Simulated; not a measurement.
# TiSe2 (model structure): convergence and level of theory in optics, part 2 of 2

Settings are changed, step by step, from a base run on TiSe2 (model structure). The cell was made here by substitution or stacking, whether or not such a phase is known.

unnamed code; DFT, PBE, plane-wave PAW, default files, scalar-relativistic, independent-particle optical response without local fields.

So far. Step 4 (Functional LDA): The static polarisability goes from 8.56 to 9.53 Å, the least direct gap goes from 0.932 to 0.840 eV, the onset goes from 0.932 to 0.840 eV and the strongest peak goes from 3.48 to 3.38 eV, at about the same cost. Step 5 (Sum at the mesh points, 26×26×1): The static polarisability stays at 8.56 Å and the least direct gap stays at 0.932 eV, in 58 % of the base run's time.

## Step 7: Hybrid HSE06

A hybrid functional mixes in exact exchange, which opens the gap towards quasiparticle values at a higher cost.

This step: DFT, HSE06, plane-wave PAW, default files, scalar-relativistic, independent-particle optical response without local fields (unnamed code).

input.yaml reads:

```yaml
crystal:
  lattice:
    - [3.4925349144, 1.12e-08, 0.0]
    - [5.2388023618, 3.0246239763, 0.0]
    - [0.0, 0.0, 18.24]
  atoms:
    - { symbol: Se, position: [0.0, 0.3333333333, 0.4112172899] }
    - { symbol: Se, position: [0.0, 0.3333333333, 0.5887827101] }
    - { symbol: Ti, position: [0.0, 0.0, 0.5] }
kpoints:
  mp_grid: { grid: [8, 8, 1] }
scf:
  occupations: { method: fixed }
  n_extra_bands: 16
hamiltonian:
  xc: hse06
  pseudopotentials: { kind: paw }
output:
  optics:
    e_range: [0, 15]
    de: 0.05
    sigma: 0.15
    nscf_kmesh: { grid: [12, 12, 1] }
    bands: scf
```

On the command line:

```console
$ dft run input.yaml --threads 4 --pin off --max-ram 8192MiB --backend cpu --events-out ev --progress --plain --runs-dir out
```

Numbers of over 12 decimals in the logs are rounded to 6 here.

The program printed:

```text
scf.n_extra_bands = 16 over 22 filled bands (N_el = 44.0): the run solves 38 bands
Engine: dft, x86_64-unknown-linux-gnu
Pseudopotentials: kind: paw
Pseudopotential: Se, paw, valence charge 16, recommended cutoff 420 eV (normal), Se.paw
Pseudopotential: Ti, paw, valence charge 12, recommended cutoff 420 eV (normal), Ti.paw
Functional definition: HSE06
  parameter a = 0.25
  parameter omega = 0.11/bohr
  exchange = pbe_x - a*pbe_x_sr(omega) + a*exact_x_sr(omega)
  correlation = pbe_c
davidson cushion auto → on  (no smearing: the cushion is to keep the highest requested band from converging to the state above it; pin scf.eigensolver.cushion to override)
Crystal: 3 atoms, lattice volume = 192.680 Å³
Basis set: ecut = 420 eV, 3727 PW (Γ)
Bands: 38, of which v1, the nominal top of the filled ones, is band 22 counted from 1 (21 counted from 0)
Symmetry: 12 space group operations
Space group: P-6m2 (ITA 187), of the structure as read, at distance tolerance 5.8e-5 Å
k-points: 10 of 64 (time reversal used)
Non-local potential: Se, projectors of the file, l = 0: 2, l = 1: 2, l = 2: 3, l = 3: 1
Non-local potential: Ti, projectors of the file, l = 0: 3, l = 1: 2, l = 2: 3, l = 3: 1
PAW form: soft (Blöchl's): semilocal exchange-correlation on the pseudo side does not see the compensation charge
PAW frozen core: Se, regenerated for the run's functional, and the local potential with it (the file was generated under x = pbe(κ = 0.804, μ = 0.219515), c = pbe(β = 0.066725))
PAW frozen core: Ti, regenerated for the run's functional, and the local potential with it (the file was generated under x = pbe(κ = 0.804, μ = 0.219515), c = pbe(β = 0.066725))
PAW one-centre angular grid: Se, 590 points (default); XC on 64 Gauss nodes
PAW one-centre angular grid: Ti, 590 points (default); XC on 64 Gauss nodes
Initial density: superposition of atomic densities (neutral atoms: chi_scale 0, normalization atom), corrected by the library's trained network
Initial wavefunctions: pseudopotential atomic-orbital guess
Functional: x = pbe(κ = 0.804, μ = 0.219515), c = pbe(β = 0.066725), warm-up for x = pbe(κ = 0.804, μ = 0.219515) + 0.25 (exact − pbe) at short range (hse, ω = 0.207870 Å⁻¹), c = pbe(β = 0.066725); HSE06 as pw.x's `hse` composes it (authors' and Libxc's form: `xc: wpbeh`)
SCF iter   1: F=—  HF=-13440.834531 eV  |F-HF|=—  |Δ(HF+E_count)|=         —  Δρ=3.86e-3  dr2=4.91e-2  ethr=1.77e-3  ⟨swp⟩=10.7  Hψ=2031  notcnv=0
preconditioner: auto → none  [insulator: Δε(μ)=0.635 eV  Ē_g=11.523 eV  n_scr=30 (ndim 8)  ℏωp=10.7 eV  f_vac=0.639]
SCF iter   2: F=—  HF=-13440.880429 eV  |F-HF|=—  |Δ(HF+E_count)|=   4.59e-2  Δρ=1.02e-2  dr2=4.83e-1  ethr=1.12e-4  ⟨swp⟩=4.1  Hψ=1113  notcnv=0
SCF iter   3: F=—  HF=-13440.835195 eV  |F-HF|=—  |Δ(HF+E_count)|=   4.52e-2  Δρ=2.42e-3  dr2=2.06e-2  ethr=1.12e-4  ⟨swp⟩=4.0  Hψ=1034  notcnv=0
[...]
SCF 2 stopped early in 10 iterations: F = -13443.452886 eV  dr2 = 5.24e-6
hybrid outer 1: dexx = +2.106e-2 eV, tail = 1.69e-4 eV
Exchange kernel: α = 0.2500, screened, ω = 0.2079 Å⁻¹, Wigner–Seitz truncation, v(0) = 1045.5676 eV·Å³, q-mesh 8×8×1, nearest image of the exchange supercell L = 18.24 Å, pair-density grid 24×24×125, without the augmentation charges, whose exchange is taken in its separable form by FFT convolution over the k-point mesh (the finest that the files' search goes to), smooth part of the exact exchange by density-matrix convolution
Frozen-core exchange: fock
[...]
preconditioner: auto → none  [insulator: Δε(μ)=1.476 eV  Ē_g=12.938 eV  n_scr=30 (ndim 8)  ℏωp=10.7 eV  f_vac=0.640]
[...]
SCF iter   3: F=—  HF=-13443.452960 eV  |F-HF|=—  |Δ(HF+E_count)|=   6.53e-7  Δρ=7.52e-6  dr2=5.25e-7  ethr=1.01e-10  ⟨swp⟩=3.4  Hψ=1880  notcnv=0
SCF iter   4: F=—  HF=-13443.452962 eV  |F-HF|=—  |Δ(HF+E_count)|=   1.94e-6  Δρ=1.39e-5  dr2=8.03e-7  ethr=1.01e-10  ⟨swp⟩=4.8  Hψ=1432  notcnv=0
SCF iter   5: F=—  HF=-13443.452962 eV  |F-HF|=—  |Δ(HF+E_count)|=   1.09e-7  Δρ=1.10e-6  dr2=1.15e-8  ethr=1.01e-10  ⟨swp⟩=4.0  Hψ=1113  notcnv=0
SCF iter   6: F=—  HF=-13443.452961 eV  |F-HF|=—  |Δ(HF+E_count)|=   1.07e-7  Δρ=2.67e-6  dr2=2.40e-8  ethr=2.94e-12  ⟨swp⟩=4.7  Hψ=1337  notcnv=0
SCF iter   7: F=-13443.452961 eV  HF=-13443.452961 eV  |F-HF|=1.82e-11  |Δ(HF+E_count)|=   3.81e-9  Δρ=1.08e-7  dr2=2.76e-10  ethr=2.94e-12  ⟨swp⟩=4.0  Hψ=1184  notcnv=0
SCF 3 stopped early in 7 iterations: F = -13443.452961 eV  dr2 = 2.76e-10
  greatest PAW one-centre occupation: 1.000 electrons in one spin orbital (limit 2), on the Se atom at site 0 (counted from 0), in its partial waves of l = 2
hybrid outer 2: dexx = +1.798e-6 eV, tail = 5.17e-8 eV, Δε = 2.79e-3 eV (about 8.45e-5 eV left of the loop's levels)
Exchange kernel: α = 0.2500, screened, ω = 0.2079 Å⁻¹, Wigner–Seitz truncation, v(0) = 1045.5676 eV·Å³, q-mesh 8×8×1, nearest image of the exchange supercell L = 18.24 Å, pair-density grid 24×24×125, without the augmentation charges, whose exchange is taken in its separable form by FFT convolution over the k-point mesh (the finest that the files' search goes to), smooth part of the exact exchange by density-matrix convolution
Frozen-core exchange: fock
SCF iter   1: F=—  HF=-13443.452961 eV  |F-HF|=—  |Δ(HF+E_count)|=         —  Δρ=1.31e-6  dr2=6.04e-9  ethr=5.88e-10  ⟨swp⟩=3.4  Hψ=865  notcnv=0
preconditioner: auto → none  [insulator: Δε(μ)=1.477 eV  Ē_g=12.938 eV  n_scr=30 (ndim 8)  ℏωp=10.7 eV  f_vac=0.640]
iter 2 solved again at ethr=1.00e-12 eV; its pass at ethr=1.26e-11 eV (dr2=4.86e-11 eV) is discarded
SCF iter   2: F=—  HF=-13443.452961 eV  |F-HF|=—  |Δ(HF+E_count)|=  1.20e-10  Δρ=2.71e-7  dr2=1.77e-10  ethr=1.19e-12 (applied; sched 1.00e-12)  ⟨swp⟩=2.2  Hψ=1959  notcnv=0
SCF iter   3: F=—  HF=-13443.452961 eV  |F-HF|=—  |Δ(HF+E_count)|=   2.78e-8  Δρ=1.66e-7  dr2=7.79e-11  ethr=1.48e-12 (applied; sched 1.00e-12)  ⟨swp⟩=4.1  Hψ=1032  notcnv=0
SCF iter   4: F=-13443.452961 eV  HF=-13443.452961 eV  |F-HF|=3.64e-11  |Δ(HF+E_count)|=  2.00e-11  Δρ=2.18e-8  dr2=5.16e-12  ethr=1.18e-12 (applied; sched 1.00e-12)  ⟨swp⟩=2.0  Hψ=840  notcnv=0
SCF 4 converged in 4 iterations: F = -13443.452961 eV  dr2 = 5.16e-12
hybrid outer 3: dexx = +1.219e-9 eV, tail = 5.94e-11 eV, Δε = 1.05e-4 eV (about 7.16e-6 eV left of the loop's levels)
NSCF: frozen V_eff on 19 k-points
```

The job ended after 18 min (4 threads of AMD EPYC 7R13 (Zen 3), shared host; peak memory 3.6 GiB).

The run was cut off at the time limit after its SCF cycle had converged; no result of it is taken.

## Step 8: Open boundary along the normal

A sheet's results per area should not hang on the cell's height; this step tests that.

This step: DFT, PBE, plane-wave PAW, default files, scalar-relativistic, independent-particle optical response without local fields (unnamed code).

input.yaml reads:

```yaml
crystal:
  lattice:
    - [3.4925349144, 1.12e-08, 0.0]
    - [5.2388023618, 3.0246239763, 0.0]
    - [0.0, 0.0, 18.24]
  atoms:
    - { symbol: Se, position: [0.0, 0.3333333333, 0.4112172899] }
    - { symbol: Se, position: [0.0, 0.3333333333, 0.5887827101] }
    - { symbol: Ti, position: [0.0, 0.0, 0.5] }
  periodic: [true, true, false]
kpoints:
  mp_grid: { grid: [15, 15, 1] }
scf:
  occupations: { method: fixed }
hamiltonian:
  xc: pbe
  pseudopotentials: { kind: paw }
output:
  optics:
    e_range: [0, 15]
    de: 0.05
    sigma: 0.1
    nscf_kmesh: { grid: [27, 27, 1] }
    bands: { spectra_wanted_up_to: 15 }
```

The program printed:

```text
[...]
Crystal: 3 atoms, lattice volume = 319.840 Å³
Basis set: ecut = 420 eV, 6227 PW (Γ)
Bands: 27, of which v1, the nominal top of the filled ones, is band 22 counted from 1 (21 counted from 0)
[...]
k-points: 27 of 225 (time reversal used)
[...]
SCF 1 converged in 12 iterations: F = -13440.834469 eV  dr2 = 1.02e-12
[...]
SCF converged after 12 iterations
Free energy (F): -13440.834469 eV
[...]
Fermi energy:    -6.168345 eV
[...]
(head of the table of spectra)
# eps_inf(xx yy zz) = 4.553364 4.553364 2.989766
# eps_inf_bands = all
# eps_inf_summed_bands(xx yy zz) = 4.542421 4.542421 2.979282
# eps_inf_completed(xx yy zz) = 4.553364 4.553364 2.989766
# k_sum = mesh_cells
# eps2_relative_error = 0.0007
# eps_inf_relative_error = 0.0038
# f_sum_n_eff(xx yy zz) = 19.292219 19.292219 19.332258 of n_electrons = 44.000000
# f_sum_n_eff_momentum_only(xx yy zz) = 17.170343 17.170343 17.162742
# n_bands = 75
# n_bands_set_by = photon_energy
# valid_up_to_ev = 20.981620
# evaluated_top_ev = 80.350000
# all_electron_strengths = true
# band_completion = completed
# lanczos_steps = 6
# wanted_up_to_ev = 15.000000
# change_inside_cells = 0.0001 (estimated)
```

Run time: 97 s. Hardware: 4 threads; peak memory 2.4 GiB.

Read-outs, printed or worked out from the files:

* static polarisability along x: 8.562 Å
* onset (0.5 % absorbance, or the direct gap if higher): 0.9323 eV
* strongest absorbance peak: 3.479 eV
* peak absorbance: 21.13 %
* least direct gap on the mesh: 0.9323 eV
* bands summed: 75
* spectra valid up to: 20.98 eV
* electrons in the f-sum: 19.29

The runs together. Table of absorbance of the free sheet by photon energy; read off at these points:

```csv
photon energy (eV),base run (%),open boundary along the normal (%)
0.500,0,0
0.750,0.0831,0.0831
1.000,8.76,8.76
1.250,5.07,5.07
1.500,4.00,4.00
1.750,4.19,4.19
2.000,1.51,1.51
2.250,0.794,0.795
2.500,0.689,0.689
2.750,12.0,12.0
3.000,15.6,15.6
3.250,19.1,19.1
3.500,21.1,21.1
3.750,17.3,17.3
4.000,12.2,12.2
4.250,13.3,13.3
4.300,14.1,14.1
4.500,9.73,9.73
4.750,10.0,10.0
5.000,13.7,13.7
5.100,14.7,14.7
5.250,11.6,11.6
5.500,4.67,4.67
5.750,3.38,3.38
6.000,2.95,2.89
6.250,3.64,3.69
6.500,3.75,3.86
6.750,3.25,3.36
7.000,4.38,3.62
7.250,4.13,4.29
7.500,2.82,2.91
7.750,9.02,9.39
8.000,9.61,9.26
8.250,9.34,9.70
8.500,14.5,14.5
8.650,16.3,15.6
8.750,15.4,15.1
9.000,12.2,12.6
9.150,14.6,14.4
9.250,13.9,13.9
9.500,13.5,13.1
9.750,14.1,14.4
10.000,13.4,13.6
10.250,12.2,11.5
10.500,8.99,9.79
10.750,7.57,7.41
11.000,8.91,9.21
11.250,11.5,11.7
11.500,11.9,12.0
11.750,10.4,8.89
12.000,7.24,7.56
12.250,7.13,7.38
12.500,7.95,8.38
12.750,8.11,8.52
13.000,6.24,6.51
13.250,6.63,6.56
13.500,6.66,5.74
13.750,5.38,5.47
14.000,5.35,5.31
14.250,5.99,6.03
14.500,6.00,6.08
14.750,5.52,5.61
15.000,4.95,4.87
```

The static polarisability stays at 8.56 Å, the least direct gap stays at 0.932 eV, the onset stays at 0.932 eV and the strongest peak stays at 3.48 eV, at 1.9 times the base run's time.

## Step 9: Cost and result

Missteps, static runs and runs along another axis are left out of this table.

Times are for 4 threads of AMD EPYC 7R13 (Zen 3), shared host. The runs compared:

```csv
no.,run,static polarisability along x (Å),least direct gap on the mesh (eV),time,memory (GiB)
1,spectrum,8.562,0.9323,50 s,1.7
2,functional LDA,9.533,0.8402,49 s,1.7
3,"sum at the mesh points, 26×26×1 (k not converged)",8.564,0.9320,29 s,1.3
4,open boundary along the normal,8.562,0.9323,97 s,2.4
```

## Step 10: Summary of results

| Quantity | Value |
| --- | --- |
| static polarisability along x | 8.56 Å |
| onset (0.5 % absorbance, or the direct gap if higher) | 0.932 eV |
| strongest absorbance peak | 3.48 eV |
| peak absorbance | 21.1 % |

In words: The static polarisability, missteps apart, moves most in “functional LDA” (+11 %). It changes by under 1 % in “sum at the mesh points, 26×26×1” and “open boundary along the normal”. Lines 0.1 eV wide carry a tail of absorption under the direct gap, past the threshold already at 0.80 eV. Across the runs of step 9 the static polarisability along x runs from 8.56 Å (open boundary along the normal) to 9.53 Å (functional LDA), while the wall time spans a factor of 3.3. Excitons and phonon-assisted transitions are missing, and so are local fields; PBE gaps are as a rule too small, which pulls the onset down and the polarisability up. In the base run ε includes the program's bounded estimate of what the bands above those summed add. In the base run the cell is 18.2 Å high, and the in-plane polarisability is (ε − 1) times that height over 4π; a run in another cell uses its own height. Besides steps told in other documents, this task had 1 step that the program refused or didn't finish and 1 step that ran out of time; those not told in a step above aren't shown.

[Logs are printed without paths, hosts, clocks, repeated set-up lines and the standing remarks that a program may print on its own settings, such as how far it seeks lower states.]

[Hosts, paths, dates, database ids (printed as entryN), source tags and the programs' standing remarks are cut or masked in the printed files.]
